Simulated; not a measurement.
# LiF (Fm-3m): Se_F-Sr_Li, q = +1, part 2 of 2

One charge state (+1) of a complex in LiF (Fm-3m), run in a cell of 54 host atoms with 1 F and 1 Li taken out and 1 Se and 1 Sr put in.

Plane-wave PAW DFT, PBEsol; relaxation and single points of a defect supercell at fixed charge in a uniform background.

So far: The structure; Relaxation, PBEsol.

## 3. Single point

Level of this step: plane-wave PAW DFT, PBEsol; single point of a charged defect supercell on the structure relaxed with PBEsol; PAW set soft_1.

The relaxed structure is kept and the sampling changed to a 2×2×2 shifted mesh. This run also reports how far each state near the gap is spread, and the spin density at the nuclei.

The sampling is now a 2×2×2 shifted mesh.

The input, qp1_M1.point/input.yaml:

```yaml
crystal:
  checkpoint: "../qp1_M1.relax.run"
  host: checkpoint
total_charge: 1
basis:
  ecutwfc: 420
  xc_grid: 2
hamiltonian:
  xc: pbesol
  pseudopotentials: { kind: paw, paw: { folder: soft_1 }, xc_functional: pbe }
kpoints:
  mp_grid: { grid: [2, 2, 2], shift: [0.5, 0.5, 0.5] }
magnetization:
  spin_polarized: true
  initial_magnetization: 1
  spin_locking: { lock_magnetization: hard }
scf:
  occupations: { method: fermi_dirac, width: 0.01 }
  max_iter: 100
output:
  forces: true
  eigenvalues: true
  charged_corrections:
    epsilon: 2.09
    static_epsilon: 9.46
    defect_position: [0.416667, 0.583333, 0.583333]
  eigenstates: { localisation: true }
  populations: true
  efg: {}
checkpoint:
  read: "../qp1_M1.relax.run"
  write: "../qp1_M1.point.run"
  compress: false
  write_wavefunctions: false
  write_every: 100000
```

Command:

```
$ dft run input.yaml --threads 4 --pin off --max-ram 7536MiB --backend cpu --events-out ev --progress --plain --runs-dir out
```

Numbers of over 12 decimals in the logs are rounded to 6 here.

The program printed:

```text
[...]
crystal.checkpoint: the structure is that of <dir>, a `relax` run, at its step 15: its result, under pbesol at a charge of 1 e; 54 atoms read, 0 with a starting moment; crystal.structure_sha256 for this input is
Sr: output.efg is read without spin–orbit coupling, which moves field gradients at and beside such atoms by some per cent and up to a factor of two; PAW files take it under magnetization.noncollinear and magnetization.spin_orbit
[...]
Crystal: 54 atoms, lattice volume = 434.138 Å³
Basis set: ecut = 420 eV, 8441 PW (Γ), exchange–correlation on 120×120×120 points (8 copies of the dense FFT grid, shifted against one another)
Bands: 197, of which v1, the nominal top of the filled ones, is band 143 counted from 1 (142 counted from 0)
Symmetry: 1 space group operations
[...]
k-points: 4 of 8 (time reversal used)
[...]
Stability of the state it starts from, as read at its close in the collinear treatment: not read negative (Ritz values of 1 − χ₀K, real part plus size of imaginary part, from 0.98 to 1.1, by its mixing steps under no symmetry); [...]
Starting moments: Σ|m| = 1 μB on 54 of 54 sites; this step starts from the density that it was given
[...]
iter 1 solved again at ethr=4.26e-6 eV; its pass at ethr=3.10e-3 eV (dr2=1.21e-2 eV) is discarded
[...]
SCF iter   7: F=-35088.981535 eV  HF=-35088.981535 eV  |F-HF|=1.70e-8  |Δ(HF+E_count)|=   9.42e-9  Δρ=1.52e-6 (↑1.52e-6 ↓1.49e-6)  dr2=2.30e-8  dr2_m=3.74e-10  M=1.000 μB ∫|m|=1.075 μB  ethr=2.25e-11  ⟨swp⟩=3.0  Hψ=3884  notcnv=0
SCF 1 converged in 7 iterations: F = -35088.981535 eV  dr2 = 2.30e-8
[...]
SCF converged after 7 iterations
[...]
Magnetization: 1.0000 μB (143.0000 up, 142.0000 down)
Absolute magnetization: 1.0660 μB (∫|ρ↑−ρ↓|, with the PAW one-centre terms)
[...]
Per-site moments (μB) at R_I (Å): [(0.000178803, 0.731715), (0.000177065, 0.782723), (0.000256942, 0.750067), [... 51 left out ...]
Free energy (F): -35088.981535 eV
[...]
Internal energy: -35088.981535 eV  (E = F + TS)
E sigma→0 (E₀):  -35088.981535 eV
Fermi energy:    5.538885 (↑ 8.320498, ↓ 5.538885) eV
[...]
--- Forces (eV/Å), atoms counted from 1 ---
  atom   1  Li     0.00161895    -0.00039113    -0.00095697
  atom   2  F     -0.00116661    -0.00468996     0.00147473
  [... 9 atoms left out ...]
  atom  12  F      0.02473091     0.00564802     0.01215829
  [... 3 atoms left out ...]
  atom  16  F      0.01725139     0.01145055    -0.00016144
  [... 11 atoms left out ...]
  atom  28  Se     0.00109792     0.01369690     0.01796922
  atom  29  Li    -0.01349048    -0.00287085    -0.01661763
  atom  30  F      0.01081064     0.00977035     0.00856360
  [... 2 atoms left out ...]
  atom  33  Li     0.00499788     0.00161078     0.00379053
  atom  34  F      0.01346882     0.00799761     0.00995397
  atom  35  Sr    -0.05398731    -0.02893077    -0.00996872
  [... 11 atoms left out ...]
  atom  47  Li    -0.00734454    -0.00083433     0.00513720
  [... 3 atoms left out ...]
  atom  51  Li     0.00335348    -0.00727225     0.00402671
  [... 3 atoms left out ...]
  max |Σ_I F_I| component: 2.42e-5 eV/Å
--- PAW observables at the nuclei: V_zz in 10²¹ V/m², potentials from the cell's mean, atoms counted from 1 ---
  [... 22 lines on atoms farther from the defect left out ...]
  atom  12  F  V_zz =    -1.760003   η = 0.6571   by run symmetry: allowed
            electrostatic potential = -735.957245 V   contact ρ = 3115.392718 e/Å³   contact ρ_s (e/Å³): all electrons +0.012538, valence +0.018729
  [... 6 lines on atoms farther from the defect left out ...]
  atom  16  F  V_zz =    -1.867130   η = 0.0778   by run symmetry: allowed
[...]
atom  28  Se V_zz =   +67.719399   η = 0.0470   by run symmetry: allowed
[...]
atom  29  Li V_zz =    -0.134604   η = 0.3122   by run symmetry: allowed
[...]
atom  30  F  V_zz =    -2.245279   η = 0.2589   by run symmetry: allowed
[...]
atom  33  Li V_zz =    -0.090973   η = 0.9264   by run symmetry: allowed
[...]
atom  34  F  V_zz =    -2.119029   η = 0.3960   by run symmetry: allowed
[...]
atom  35  Sr V_zz =    +1.691919   η = 0.3874   by run symmetry: allowed
[...]
atom  47  Li V_zz =    -0.118957   η = 0.5401   by run symmetry: allowed
[...]
atom  51  Li V_zz =    -0.120773   η = 0.2986   by run symmetry: allowed
[...]
--- Charged-cell corrections in eV (Makov–Payne, q = +1.000 e, ε = 2.090 of the electrons, 9.460 with the ions) ---
[...]
E_corr1          = +1.314032  (monopole, q²α_M/2εL)
  F Makov-Payne    = n/a  (the rows are of the electrons' constant alone; dft place-levels tells what screens the charge)
[...]
--- Band table (eV; the first three rows and the last of 8) ---
[...]
[... further k-points left out ...]
--- Löwdin populations: 54 sites ---
  site symbol       q [e]    m [muB]
     0     Li      2.2173     0.0001
     1      F      7.7201     0.0003
  [... 9 atoms left out ...]
    11      F      7.7157     0.0029
  [... 3 atoms left out ...]
    15      F      7.7133     0.0061
  [... 11 atoms left out ...]
    27     Se     16.6029     0.7695
    28     Li      2.2499     0.0010
    29      F      7.7187    -0.0001
  [... 2 atoms left out ...]
    32     Li      2.2436     0.0099
    33      F      7.7177     0.0005
    34     Sr      8.1598     0.0211
  [... 11 atoms left out ...]
    46     Li      2.2473     0.0011
  [... 3 atoms left out ...]
    50     Li      2.2528    -0.0018
  [... 3 atoms left out ...]
  spilling = 0.006354 (of n_electrons = 285.000000)
```

Wall time 59 s (4 threads of Arm Neoverse V1, shared host); peak memory 2.1 GiB; 3.6 min of CPU time.

Under PBEsol at a 2×2×2 shifted mesh the largest force component on this structure is 0.05 eV/Å.

States next to the filling edge at the first k-point, on the run's own zero (eigenstates.tsv). The participation number counts the atoms that a state is spread over, of 54; bands count from 0.

| spin | band | energy (eV) | occupation | participation | largest share on | share |
| --- | --- | --- | --- | --- | --- | --- |
| down | 136 | 2.019 | 1.00 | 20.4 | F32 | 0.09 |
| down | 137 | 2.071 | 1.00 | 12.1 | F44 | 0.22 |
| down | 138 | 2.089 | 1.00 | 16.5 | F46 | 0.15 |
| down | 139 | 2.098 | 1.00 | 12.5 | F44 | 0.19 |
| down | 140 | 5.078 | 1.00 | 3.0 | Se28 | 0.56 |
| down | 141 | 5.368 | 1.00 | 3.2 | Se28 | 0.54 |
| down | 142 | 5.804 | 0.00 | 3.0 | Se28 | 0.56 |
| down | 143 | 11.542 | 0.00 | 39.5 | Sr35 | 0.07 |
| down | 144 | 11.713 | 0.00 | 6.0 | Sr35 | 0.38 |
| down | 145 | 11.747 | 0.00 | 5.2 | Sr35 | 0.41 |
| down | 146 | 11.879 | 0.00 | 4.8 | Sr35 | 0.43 |
| up | 137 | 2.041 | 1.00 | 17.2 | F44 | 0.15 |
| up | 138 | 2.070 | 1.00 | 12.8 | F46 | 0.21 |
| up | 139 | 2.081 | 1.00 | 11.9 | F44 | 0.20 |
| up | 140 | 4.768 | 1.00 | 3.1 | Se28 | 0.54 |
| up | 141 | 4.833 | 1.00 | 3.1 | Se28 | 0.55 |
| up | 142 | 5.128 | 1.00 | 3.2 | Se28 | 0.54 |
| up | 143 | 11.513 | 0.00 | 27.0 | Sr35 | 0.14 |
| up | 144 | 11.613 | 0.00 | 8.7 | Sr35 | 0.31 |
| up | 145 | 11.649 | 0.00 | 5.4 | Sr35 | 0.41 |
| up | 146 | 11.857 | 0.00 | 4.8 | Sr35 | 0.43 |
| up | 147 | 12.516 | 0.00 | 48.7 | Li45 | 0.04 |

Under PBEsol at the first k-point of a 2×2×2 shifted mesh, the highest filled state is spin down, spread over 3 of 54 atoms, and the lowest empty one, 0.44 eV above it, is spin down, spread over 3 of 54 atoms.

Löwdin populations of the atoms near the centre, and their excess over far atoms of the same element, which can also hold differences between inequivalent host sites (the log counts sites from 0):

```
atom  distance from the centre (Å)  electrons  excess
Sr35                          1.20      8.160       -
Se28                          1.42     16.603       -
 F12                          2.40      7.716  -0.002
 F34                          2.40      7.718   0.000
 F30                          2.41      7.719   0.001
 F16                          2.43      7.713  -0.004
Li29                          2.46      2.250   0.032
Li33                          2.48      2.244   0.026
```

The largest moments in the atoms' spheres: Se28 0.32, F40 0.09, F44 0.02, Sr35 0.02, F10 0.02, F46 0.01 μB.

Contact couplings A = (2/3) μ0 ge μB gN μN ρs / (2S h), for each element's most abundant magnetic isotope:

```
atom  isotope  distance from the centre (Å)  contact spin density (e/Å³)  A (MHz)
 F40      19F                          3.66                        0.722    450.4
 F44      19F                          3.77                        0.138     86.1
Se28     77Se                          1.42                        0.593     75.2
 F10      19F                          3.01                        0.113     70.6
 F46      19F                          3.19                       0.0655     40.8
Sr35     87Sr                          1.20                         1.38    -39.7
 F18      19F                          3.37                       0.0628     39.1
 F32      19F                          3.07                       0.0414     25.8
 F16      19F                          2.43                       0.0396     24.7
Li33      7Li                          2.48                       0.0647     16.6
```

From the caveats of place-levels on the PBEsol run of this state at a 2×2×2 shifted mesh, each cut to its opening words:

- charge +1 (1 μB): it parts from the run at its places by a charge that spreads by about 1.4 Å along one vector (1.2 Å or more is wide), by its potential at epsilon 2.09, taken [...]
- charge +1 (1 μB): its alignment with the host at atomic sites is doubtful: the cell is too small to show whether the defect's potential has decayed: take a larger one
- charge +1 (1 μB): the far atoms show a dipole or second moment of the defect's charge, for which the correction takes or leaves out 4.115 eV: further moments aren't read, and [...]

## 4. What came out

| Item | Value |
| --- | --- |
| charge | +1 |
| total moment | 1.00 μB, locked in the input |
| energy gained in the first finished relaxation of this state as set up | 8.54 eV, from the randomly displaced start |
| largest displacement from the ideal sites | 0.74 Å |
| atoms nearest to the centre | Sr 1.20, Se 1.42, F 2.40, F 2.40, F 2.41, F 2.43, Li 2.46, Li 2.48, Li 2.49 Å |
| correction by place-levels, image charge and alignment (PBEsol) | 1.40 eV |
| highest filled state at the first k-point | spin down, spread over 3 of 54 atoms |
| lowest empty state at the first k-point | 0.44 eV above it, spin down, spread over 3 of 54 atoms |
| largest contact hyperfine coupling | 450 MHz (19F, F40) |

**Reading.** At charge +1 the cell relaxes by 8.54 eV from its start (a figure that depends in part on that start) in its first finished relaxation; after the last one (PBEsol) atoms stand up to 0.74 Å from the ideal sites; at the first k-point the highest filled state is spread over 3 of 54 atoms and the lowest empty one lies 0.44 eV above it. place-levels (PBEsol) holds charge +1 at 1 μB, and puts (+1/0) at 3.45 eV above the valence top, with a gap of 9.06 eV. The energy fell by 8.538 eV from the randomly displaced start; against the sites as typed, Li45 ends farthest off, by 0.74 Å, once the mean shift is taken out. Against a neutral run at the same places, place-levels reads the difference in charge as wide (1.37 Å where it is widest against the cell, wide from 1.20 Å); the carrier so read can be that of either run. Limits: the images are only 8.5 Å apart; PBEsol makes the gap too small and tends to spread out bound carriers.

[Logs are printed without paths, hosts, clocks, repeated set-up lines and the standing remarks that a program may print on its own settings, such as how far it seeks lower states.]

[Hosts, paths, dates, database ids (printed as entryN), source tags and the programs' standing remarks are cut or masked in the printed files.]

[A defect's name tells the site on which it was built; relaxed atoms can leave that site.]

[For some hosts the program warned that the k-mesh of the response run may be too coarse for force constants and the static dielectric constant; such warnings are not shown here.]
